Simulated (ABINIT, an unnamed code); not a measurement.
# K2S (Fm-3m): G0W0 with ABINIT, start to end, part 2 of 3

Wanted: ground state, empty states, screening and self-energy for K2S (Fm-3m).

ABINIT 10.8.3.22 (patched build); PBE and many-body steps on it, plane waves. Known limits of the many-body steps: not at the basis limit; coarse k mesh.

So far. Step 2 (Ground state): The gap is indirect, with the least direct gap 0.20 eV higher.

## Step 3: Bands along the symmetry lines

Level of this step: DFT, PBE, plane waves, norm-conserving pseudopotentials (ABINIT).

Levels along a band path, at the cheap level, show where the edges lie and whether the meshes to come will hold them.

Contents of run.abi:

```
acell 3*1.0 Angstrom
rprim 
  -0.000000000000 3.695500000000 3.695500000000
  3.695500000000 -0.000000000000 3.695500000000
  3.695500000000 3.695500000000 -0.000000000000
ntypat 2
znucl 19 16
natom 3
typat 1 1 2
xred 
  0.250000000000 0.250000000000 0.250000000000
  0.750000000000 0.750000000000 0.750000000000
  0.000000000000 0.000000000000 0.000000000000
pp_dirpath "pseudos"
pseudos "K.upf, S.upf"
ecut 33
iscf -2
irdden 1
kptopt 0
nkpt 50
kpt 
  0.00000000 0.00000000 0.00000000
  0.06250000 0.00000000 0.06250000
  0.12500000 0.00000000 0.12500000
  0.18750000 0.00000000 0.18750000
  0.25000000 0.00000000 0.25000000
  0.31250000 0.00000000 0.31250000
  0.37500000 0.00000000 0.37500000
  0.43750000 0.00000000 0.43750000
  0.50000000 0.00000000 0.50000000
  0.51562500 0.03125000 0.51562500
  0.53125000 0.06250000 0.53125000
  0.54687500 0.09375000 0.54687500
  0.56250000 0.12500000 0.56250000
  0.57812500 0.15625000 0.57812500
  0.59375000 0.18750000 0.59375000
  0.60937500 0.21875000 0.60937500
  0.62500000 0.25000000 0.62500000
  0.37500000 0.37500000 0.75000000
  0.32812500 0.32812500 0.65625000
  0.28125000 0.28125000 0.56250000
  0.23437500 0.23437500 0.46875000
  0.18750000 0.18750000 0.37500000
  0.14062500 0.14062500 0.28125000
  0.09375000 0.09375000 0.18750000
  0.04687500 0.04687500 0.09375000
  0.00000000 0.00000000 0.00000000
  0.06250000 0.06250000 0.06250000
  0.12500000 0.12500000 0.12500000
  0.18750000 0.18750000 0.18750000
  0.25000000 0.25000000 0.25000000
  0.31250000 0.31250000 0.31250000
  0.37500000 0.37500000 0.37500000
  0.43750000 0.43750000 0.43750000
  0.50000000 0.50000000 0.50000000
  0.50000000 0.46875000 0.53125000
  0.50000000 0.43750000 0.56250000
  0.50000000 0.40625000 0.59375000
  0.50000000 0.37500000 0.62500000
  0.50000000 0.34375000 0.65625000
  0.50000000 0.31250000 0.68750000
  0.50000000 0.28125000 0.71875000
  0.50000000 0.25000000 0.75000000
  0.50000000 0.21875000 0.71875000
  0.50000000 0.18750000 0.68750000
  0.50000000 0.15625000 0.65625000
  0.50000000 0.12500000 0.62500000
  0.50000000 0.09375000 0.59375000
  0.50000000 0.06250000 0.56250000
  0.50000000 0.03125000 0.53125000
  0.50000000 0.00000000 0.50000000
istwfk *1
nband 19
nbdbuf 2
tolwfr 1e-08
nstep 40
prtwf 0
prtvol 0
indata_prefix "in"
outdata_prefix "out"
tmpdata_prefix "tmp"
```

Started as:

```sh
$ abinit run.abi > log
```

Numbers of over 12 decimals in the logs are rounded to 6 here.

The program printed:

```text
.Version 10.8.3.22 of ABINIT. v10.8.2 released Aug 2026.

 Symmetries : space group Fm -3 m (#225); Bravais cF (face-center cubic)
[... echo of the input left out ...]
== DATASET  1 ==================================================================
-   mpi_nproc: 1, omp_nthreads: -1 (-1 if OMP is not activated)

--- !DatasetInfo
iteration_state: {dtset: 1, }
dimensions: {natom: 3, nkpt: 50, mband: 19, nsppol: 1, nspinor: 1, nspden: 1, mpw: 6218, }
cutoff_energies: {ecut:  33.0, pawecutdg:  -1.0, }
electrons: {nelect:   2.40000000E+01, charge:   0.00000000E+00, occopt:   1.00000000E+00, tsmear:   1.00000000E-02, }

 Real(R)+Recip(G) space primitive vectors, cartesian coordinates (Bohr,Bohr^-1):
 R(1)=  0.0000000  6.9834829  6.9834829  G(1)= -0.0715975  0.0715975  0.0715975
 R(2)=  6.9834829  0.0000000  6.9834829  G(2)=  0.0715975 -0.0715975  0.0715975
 R(3)=  6.9834829  6.9834829  0.0000000  G(3)=  0.0715975  0.0715975 -0.0715975
 Unit cell volume ucvol=  6.8115542E+02 bohr^3
 Angles (23,13,12)=  6.00000000E+01  6.00000000E+01  6.00000000E+01 degrees

 getcut: wavevector=  0.0000  0.0000  0.0000  ngfft=  54  54  54
         ecut(hartree)=     33.000   => boxcut(ratio)=   2.11511

--- Pseudopotential description ------------------------------------------------
- K Generated using ONCVPSP code by D. R. Hamann
- 19.00000   9.00000  171031                  znucl, zion, pspdat
12 -101130 2 -1 2222                          pspcod,pspxc,lmax,lloc,mmax
     nproj     2     2     2
  pspatm : epsatm=    8.42413758
         --- l  ekb(1:nproj) -->
             0   10.871123    0.806704
             1    4.379001    0.553647
             2   -3.405842   -1.029115
 pspatm: atomic psp has been read  and splines computed

- S Generated using ONCVPSP code by D. R. Hamann
- 16.00000   6.00000  171031                  znucl, zion, pspdat
12 -101130 2 -1 1146                          pspcod,pspxc,lmax,lloc,mmax
     nproj     2     2     2
  pspatm : epsatm=    9.01821529
         --- l  ekb(1:nproj) -->
[...]
pspatm: atomic psp has been read  and splines computed

--------------------------------------------------------------------------------

================================================================================
 prteigrs : about to open file out_EIG
 Non-SCF case, kpt    1 (  0.00000  0.00000  0.00000), residuals and eigenvalues=
  6.68E-09  6.38E-09  4.64E-09  5.85E-09  7.50E-09  4.96E-09  4.64E-09  9.06E-09
  4.65E-09  5.64E-09  4.76E-09  7.39E-09  7.48E-09  5.22E-09  6.10E-09  4.10E-09
[...]
-1.0117E+00 -1.0086E+00 -4.0887E-01 -4.0887E-01 -4.0887E-01 -4.0001E-01
 -4.0001E-01 -4.0001E-01 -2.9173E-01  5.4339E-02  5.4339E-02  5.4339E-02
  1.4977E-01  2.6265E-01  2.6265E-01  3.3668E-01  3.3668E-01  3.3668E-01
  3.7074E-01
 Non-SCF case, kpt    2 (  0.06250  0.00000  0.06250), residuals and eigenvalues=
  7.07E-09  6.29E-09  6.15E-09  6.89E-09  4.10E-09  8.60E-09  5.34E-09  8.94E-09
[...]
3.6354E-01
 Non-SCF case, kpt    3 (  0.12500  0.00000  0.12500), residuals and eigenvalues=
[...]
3.4539E-01
[...]
Non-SCF case, kpt   49 (  0.50000  0.03125  0.53125), residuals and eigenvalues=
[...]
3.4787E-01
 Non-SCF case, kpt   50 (  0.50000  0.00000  0.50000), residuals and eigenvalues=
[...]
-3.9863E-01 -3.9747E-01 -2.8262E-01  3.4217E-02  6.1744E-02  6.1744E-02
  1.9096E-01  2.5661E-01  3.0501E-01  3.0505E-01  3.4126E-01  3.4126E-01
  3.4776E-01

--- !ResultsGS
iteration_state: {dtset: 1, }
comment   : Summary of ground state results
lattice_vectors:
- [ -0.0000000,   6.9834829,   6.9834829, ]
- [  6.9834829,  -0.0000000,   6.9834829, ]
- [  6.9834829,   6.9834829,  -0.0000000, ]
lattice_lengths: [   9.87614,    9.87614,    9.87614, ]
lattice_angles: [ 60.000,  60.000,  60.000, ] # degrees, (23, 13, 12)
lattice_volume:   6.8115542E+02
convergence: {deltae:  0.000E+00, res2:  0.000E+00, residm:  9.983E-09, diffor:  0.000E+00, }
etotal    :  -7.12650609E+01
entropy   :   0.00000000E+00
fermie    :   6.17436031E-02
cartesian_stress_tensor: null
pressure_GPa: null
xred      :
- [  2.5000E-01,   2.5000E-01,   2.5000E-01,  K]
- [  7.5000E-01,   7.5000E-01,   7.5000E-01,  K]
- [  0.0000E+00,   0.0000E+00,   0.0000E+00,  S]
cartesian_forces: null
force_length_stats: {min: null, max: null, mean: null, }

 Integrated electronic density in atomic spheres:
 ------------------------------------------------
 Atom  Sphere_radius  Integrated_density
[...]
================================================================================

 ----iterations are completed or convergence reached----

 Mean square residual over all n,k,spin=   66.807E-10; max=  99.828E-10
 reduced coordinates (array xred) for    3 atoms
[...]
cartesian coordinates (angstrom) at end:
    1      1.847750     1.847750     1.847750
    2      5.543250     5.543250     5.543250
    3      0.000000     0.000000     0.000000
 length scales=  1.889726125908  1.889726125908  1.889726125908 bohr
              =  1.000000000000  1.000000000000  1.000000000000 angstroms
 prteigrs : about to open file out_EIG
 Eigenvalues (hartree) for nkpt=  50  k points:
 kpt#   1, nband= 19, wtk=  1.00000, kpt=  0.0000  0.0000  0.0000 (reduced coord)
[...]
kpt#   2, nband= 19, wtk=  1.00000, kpt=  0.0625  0.0000  0.0625 (reduced coord)
[...]
kpt#   3, nband= 19, wtk=  1.00000, kpt=  0.1250  0.0000  0.1250 (reduced coord)
[...]
kpt#  49, nband= 19, wtk=  1.00000, kpt=  0.5000  0.0313  0.5313 (reduced coord)
[...]
0.33966    0.34130    0.34787
 kpt#  50, nband= 19, wtk=  1.00000, kpt=  0.5000  0.0000  0.5000 (reduced coord)
  -1.01065   -1.00963   -0.41649   -0.41117   -0.41117   -0.39863   -0.39863   -0.39747
  -0.28262    0.03422    0.06174    0.06174    0.19096    0.25661    0.30501    0.30505
   0.34126    0.34126    0.34776

== END DATASET(S) ==============================================================
================================================================================

 -outvars: echo values of variables after computation  --------
            nband          19
             nkpt          50
          spgroup         225
 [... the other variables as echoed above ...]

 Calculation completed.
```

Numbers from this step:

* gap: 2.395 eV
* k of the valence top: 0.5, 0, 0.5
* k of the conduction bottom: 0, 0, 0
* least direct gap: 2.597 eV

The gap is 2.395 eV, as in the run before at this level.

The electronic bands at the labelled points (eV, zero at the top of the highest filled band):

| point | band 9 | band 10 | band 11 | band 12 | band 13 | band 14 | band 15 | band 16 |
| --- | --- | --- | --- | --- | --- | --- | --- | --- |
| Γ | -9.62 | -0.20 | -0.20 | -0.20 | 2.40 | 5.47 | 5.47 | 7.48 |
| halfway | -9.48 | -0.59 | -0.10 | -0.10 | 3.69 | 5.01 | 5.93 | 6.52 |
| X | -9.37 | -0.75 | 0.00 | 0.00 | 3.52 | 5.30 | 6.62 | 6.62 |
| halfway | -9.37 | -0.69 | -0.06 | 0.00 | 3.57 | 5.36 | 6.50 | 6.65 |
| U | -9.37 | -0.55 | -0.21 | -0.02 | 3.74 | 5.47 | 6.32 | 6.72 |
| jump to K | -9.37 | -0.55 | -0.21 | -0.02 | 3.74 | 5.47 | 6.32 | 6.72 |
| halfway | -9.48 | -0.51 | -0.16 | -0.12 | 3.80 | 5.41 | 5.57 | 6.77 |
| Γ | -9.62 | -0.20 | -0.20 | -0.20 | 2.40 | 5.47 | 5.47 | 7.48 |
| halfway | -9.51 | -0.49 | -0.14 | -0.14 | 3.45 | 5.58 | 5.58 | 6.48 |
| L | -9.42 | -0.62 | -0.07 | -0.07 | 4.73 | 5.04 | 5.82 | 5.82 |
| halfway | -9.39 | -0.50 | -0.23 | -0.04 | 4.10 | 5.48 | 5.98 | 6.15 |
| W | -9.37 | -0.38 | -0.38 | -0.01 | 3.72 | 5.78 | 5.78 | 6.74 |
| halfway | -9.37 | -0.64 | -0.11 | -0.01 | 3.61 | 5.43 | 6.28 | 6.83 |
| X | -9.37 | -0.75 | 0.00 | 0.00 | 3.52 | 5.30 | 6.62 | 6.62 |

The electronic bands as a text plot (rows in eV, shown from -8.0 to 6.8 only):

```
    6.5 |     ++++++++++++++++++            +          ++++  ++++
    5.8 |  ++++++++         +++++           +++++++++++++++++
    5.2 |+++++++++ +++++++++++++++++++++++++    +++++++      ++++
    4.6 |                                       +++++
    4.0 |       +++       +++++++            +++     ++++++++
    3.4 |    +++   +++++++       ++         +                ++++
    2.8 | +++                      +++  ++++
    2.2 |+                            ++
    1.5 |
    0.9 |
    0.3 |            **                                         *
   -0.3 |************ *******************************************
   -0.9 |       *********                        *           ****
   -1.5 |
   -2.2 |
   -2.8 |
   -3.4 |
   -4.0 |
   -4.6 |
   -5.2 |
   -5.8 |
   -6.5 |
   -7.1 |
   -7.7 |
         Γ           X  U|K            Γ         L        W     X
```

## Step 4: Empty states on the mesh, 2×2×2 mesh, 67 bands

The sums over transitions need many empty states on a uniform mesh; this step solves for them.

Contents of run.abi:

```
acell 3*1.0 Angstrom
rprim 
  -0.000000000000 3.695500000000 3.695500000000
  3.695500000000 -0.000000000000 3.695500000000
  3.695500000000 3.695500000000 -0.000000000000
ntypat 2
znucl 19 16
natom 3
typat 1 1 2
xred 
  0.250000000000 0.250000000000 0.250000000000
  0.750000000000 0.750000000000 0.750000000000
  0.000000000000 0.000000000000 0.000000000000
pp_dirpath "pseudos"
pseudos "K.upf, S.upf"
ecut 33
ngkpt 2 2 2
nshiftk 1
shiftk 0 0 0
kptopt 1
chksymbreak 0
iscf -2
irdden 1
istwfk *1
nband 67
nbdbuf 6
tolwfr 1e-09
nstep 60
prtvol 0
indata_prefix "in"
outdata_prefix "out"
tmpdata_prefix "tmp"
```

Started as:

```sh
$ abinit run.abi > log
```

The program printed:

```text
.Version 10.8.3.22 of ABINIT. v10.8.2 released Aug 2026.

 Symmetries : space group Fm -3 m (#225); Bravais cF (face-center cubic)
[... echo of the input left out ...]
== DATASET  1 ==================================================================
-   mpi_nproc: 1, omp_nthreads: -1 (-1 if OMP is not activated)

--- !DatasetInfo
iteration_state: {dtset: 1, }
dimensions: {natom: 3, nkpt: 3, mband: 67, nsppol: 1, nspinor: 1, nspden: 1, mpw: 6218, }
cutoff_energies: {ecut:  33.0, pawecutdg:  -1.0, }
electrons: {nelect:   2.40000000E+01, charge:   0.00000000E+00, occopt:   1.00000000E+00, tsmear:   1.00000000E-02, }

 Real(R)+Recip(G) space primitive vectors, cartesian coordinates (Bohr,Bohr^-1):
 R(1)=  0.0000000  6.9834829  6.9834829  G(1)= -0.0715975  0.0715975  0.0715975
 R(2)=  6.9834829  0.0000000  6.9834829  G(2)=  0.0715975 -0.0715975  0.0715975
 R(3)=  6.9834829  6.9834829  0.0000000  G(3)=  0.0715975  0.0715975 -0.0715975
 Unit cell volume ucvol=  6.8115542E+02 bohr^3
 Angles (23,13,12)=  6.00000000E+01  6.00000000E+01  6.00000000E+01 degrees

 getcut: wavevector=  0.0000  0.0000  0.0000  ngfft=  54  54  54
         ecut(hartree)=     33.000   => boxcut(ratio)=   2.11511

--- Pseudopotential description ------------------------------------------------
- K Generated using ONCVPSP code by D. R. Hamann
- 19.00000   9.00000  171031                  znucl, zion, pspdat
12 -101130 2 -1 2222                          pspcod,pspxc,lmax,lloc,mmax
     nproj     2     2     2
  pspatm : epsatm=    8.42413758
         --- l  ekb(1:nproj) -->
             0   10.871123    0.806704
             1    4.379001    0.553647
             2   -3.405842   -1.029115
 pspatm: atomic psp has been read  and splines computed

- S Generated using ONCVPSP code by D. R. Hamann
- 16.00000   6.00000  171031                  znucl, zion, pspdat
12 -101130 2 -1 1146                          pspcod,pspxc,lmax,lloc,mmax
     nproj     2     2     2
  pspatm : epsatm=    9.01821529
         --- l  ekb(1:nproj) -->
[...]
pspatm: atomic psp has been read  and splines computed

--------------------------------------------------------------------------------

================================================================================
 prteigrs : about to open file out_EIG
 Non-SCF case, kpt    1 (  0.00000  0.00000  0.00000), residuals and eigenvalues=
  1.88E-10  4.07E-10  1.59E-10  3.06E-10  7.13E-10  1.82E-10  2.83E-10  4.84E-10
  3.51E-10  3.59E-10  7.58E-10  9.50E-10  4.63E-10  9.91E-11  3.08E-10  3.53E-10
  6.71E-10  9.41E-10  8.77E-11  1.65E-10  6.38E-10  3.84E-10  4.84E-10  8.92E-10
[...]
-1.0117E+00 -1.0086E+00 -4.0887E-01 -4.0887E-01 -4.0887E-01 -4.0001E-01
 -4.0001E-01 -4.0001E-01 -2.9173E-01  5.4339E-02  5.4339E-02  5.4339E-02
  1.4977E-01  2.6265E-01  2.6265E-01  3.3668E-01  3.3668E-01  3.3668E-01
[...]
1.0428E+00  1.0428E+00  1.0727E+00  1.0764E+00  1.0764E+00  1.0764E+00
  1.1052E+00  1.1960E+00  1.1960E+00  1.1960E+00  1.2336E+00  1.2337E+00
  1.2342E+00
 prteigrs : prtvol=0 or 1, do not print more k-points.

--- !ResultsGS
iteration_state: {dtset: 1, }
comment   : Summary of ground state results
lattice_vectors:
- [ -0.0000000,   6.9834829,   6.9834829, ]
- [  6.9834829,  -0.0000000,   6.9834829, ]
- [  6.9834829,   6.9834829,  -0.0000000, ]
lattice_lengths: [   9.87614,    9.87614,    9.87614, ]
lattice_angles: [ 60.000,  60.000,  60.000, ] # degrees, (23, 13, 12)
lattice_volume:   6.8115542E+02
convergence: {deltae:  0.000E+00, res2:  0.000E+00, residm:  9.811E-10, diffor:  0.000E+00, }
etotal    :  -7.12650609E+01
entropy   :   0.00000000E+00
fermie    :   6.17436031E-02
cartesian_stress_tensor: null
pressure_GPa: null
xred      :
- [  2.5000E-01,   2.5000E-01,   2.5000E-01,  K]
- [  7.5000E-01,   7.5000E-01,   7.5000E-01,  K]
- [  0.0000E+00,   0.0000E+00,   0.0000E+00,  S]
cartesian_forces: null
force_length_stats: {min: null, max: null, mean: null, }

 Integrated electronic density in atomic spheres:
 ------------------------------------------------
 Atom  Sphere_radius  Integrated_density
[...]
================================================================================

 ----iterations are completed or convergence reached----

 Mean square residual over all n,k,spin=   44.921E-11; max=  98.109E-11
 reduced coordinates (array xred) for    3 atoms
[...]
0.000000000000      0.000000000000      0.000000000000

 cartesian coordinates (angstrom) at end:
    1      1.847750     1.847750     1.847750
    2      5.543250     5.543250     5.543250
    3      0.000000     0.000000     0.000000
 length scales=  1.889726125908  1.889726125908  1.889726125908 bohr
              =  1.000000000000  1.000000000000  1.000000000000 angstroms
 prteigrs : about to open file out_EIG
 Eigenvalues (hartree) for nkpt=   3  k points:
 kpt#   1, nband= 67, wtk=  0.12500, kpt=  0.0000  0.0000  0.0000 (reduced coord)
[...]
1.02602    1.02602    1.03589    1.03589    1.03589    1.04279    1.04279    1.04279
   1.07271    1.07640    1.07640    1.07640    1.10517    1.19596    1.19596    1.19596
   1.23358    1.23366    1.23423
 prteigrs : prtvol=0 or 1, do not print more k-points.

== END DATASET(S) ==============================================================
================================================================================

 -outvars: echo values of variables after computation  --------
            nband          67
             nkpt           3
          spgroup         225
 [... the other variables as echoed above ...]

 Calculation completed.
```

Numbers from this step:

- gap: 2.395 eV
- k of the valence top: 0.5, 0.5, 0
- k of the conduction bottom: 0, 0, 0
- least direct gap: 2.597 eV
- k points computed: 3
- lowest point of the top converged band, above the valence top: 28.39 eV

On this mesh the gap is 2.395 eV.

## Step 5: Screening, 2×2×2 mesh, 61 bands, screening to 98 eV

The RPA dielectric matrix is built and inverted for each q.

This step: RPA screening on PBE, plane waves, norm-conserving pseudopotentials.

Changes to run.abi since step 4:

```diff
@@ -21,10 +21,11 @@
 chksymbreak 0
-iscf -2
-irdden 1
 istwfk *1
-nband 67
-nbdbuf 6
-tolwfr 1e-09
-nstep 60
-prtvol 0
+occopt 1
+irdwfk 1
+optdriver 3
+nband 61
+ecuteps 3.6
+inclvkb 2
+awtr 1
+symchi 1
 indata_prefix "in"
```

Started as:

```sh
$ abinit run.abi > log
```

The program printed:

```text
.Version 10.8.3.22 of ABINIT. v10.8.2 released Aug 2026.

 Symmetries : space group Fm -3 m (#225); Bravais cF (face-center cubic)
[... echo of the input left out ...]
== DATASET  1 ==================================================================
-   mpi_nproc: 1, omp_nthreads: -1 (-1 if OMP is not activated)

--- !DatasetInfo
iteration_state: {dtset: 1, }
dimensions: {natom: 3, nkpt: 3, mband: 61, nsppol: 1, nspinor: 1, nspden: 1, mpw: 6218, }
cutoff_energies: {ecut:  33.0, pawecutdg:  -1.0, }
electrons: {nelect:   2.40000000E+01, charge:   0.00000000E+00, occopt:   1.00000000E+00, tsmear:   1.00000000E-02, }

 SCREENING: Calculation of the susceptibility and dielectric matrices

 Based on a program developped by R.W. Godby, V. Olevano, G. Onida, and L. Reining.
 Incorporated in ABINIT by V. Olevano, G.-M. Rignanese, and M. Torrent.
.Using double precision arithmetic ; gwpc =  8

[... cell and pseudopotentials left out ...]
--------------------------------------------------------------------------------

 ==== K-mesh for the wavefunctions ====
 Number of points in the irreducible wedge :     3
[... list of points left out ...]
 Together with 48 symmetry operations and time-reversal symmetry
 yields     8 points in the full Brillouin Zone.

 ==== Q-mesh for the screening function ====
 Number of points in the irreducible wedge :     3
[... list of points left out ...]
 Together with 48 symmetry operations and time-reversal symmetry
 yields     8 points in the full Brillouin Zone.

 setmesh: FFT mesh size selected  =    36x   36x   36
          total number of points  =        46656

 vcoul_init : cutoff-mode = AUXILIARY_FUNCTION
 q-points for optical limit:   1
     1)      0.000010    0.000020    0.000030

- screening: taking advantage of time-reversal symmetry
- Maximum band index for partially occupied states nbvw = 12
- Remaining bands to be divided among processors   nbcw = 49
- Number of bands treated by each node ~49

 Number of electrons calculated from density =   24.0000; Expected =   24.0000
 average of density, n =  0.035234
 r_s =    1.8923
 omega_plasma =   18.1067 [eV]

 calculating chi0 at frequencies [eV] :
  1    0.000000E+00    0.000000E+00
  2    0.000000E+00    1.810665E+01

--------------------------------------------------------------------------------
  q-point number  1        q = ( 0.000000, 0.000000, 0.000000) [r.l.u.]
--------------------------------------------------------------------------------
[... chi0 elements left out ...]
 For q-point:  0.000010 0.000020 0.000030
  dielectric constant =   3.4008
  dielectric constant without local fields =   4.1708

  Average fulfillment of the sum rule on Im[epsilon] for q-point    1 :     52.21  [%]
[... wings left out ...]
  q-point number  2        q = ( 0.500000, 0.000000, 0.000000) [r.l.u.]
--------------------------------------------------------------------------------
[... chi0 elements left out ...]
  Average fulfillment of the sum rule on Im[epsilon] for q-point    2 :     60.85  [%]

 [... 1 further q-points ...]
```

Numbers from this step:

```
ε∞ with local fields, on this mesh, along the program's q direction : 3.401
the same without local fields                                       : 4.171
plasma frequency                                                    : 18.11 eV
plane waves in the screening matrix                                 : 229
```

Local fields lower ε∞ by 18 %. On a Γ-centred mesh this coarse the value itself is usually too large, while a short band sum pulls it down.

[end of part 2 of 3]

[Paths, hosts, dates, memory and timing lines, banners, echoed tables and standing remarks are left out of the program output.]

[Logs are printed without paths, hosts, clocks, repeated set-up lines and the standing remarks that a program may print on its own settings, such as how far it seeks lower states.]

[Runs of the session that timed out or met a known fault of the program may be left out.]

[Hosts, paths, dates, database ids (printed as entryN), source tags and the programs' standing remarks are cut or masked in the printed files.]

[G0W0 gaps are taken among the corrected bands and points alone; a level outside them can change the order at an edge.]

[Where the unnamed code stands beside ABINIT at settings called matched, ABINIT's density can come from a denser mesh and the files from another edition; pairs whose starting gaps differed by over 0.03 eV were left out, so agreement reads better than it is.]
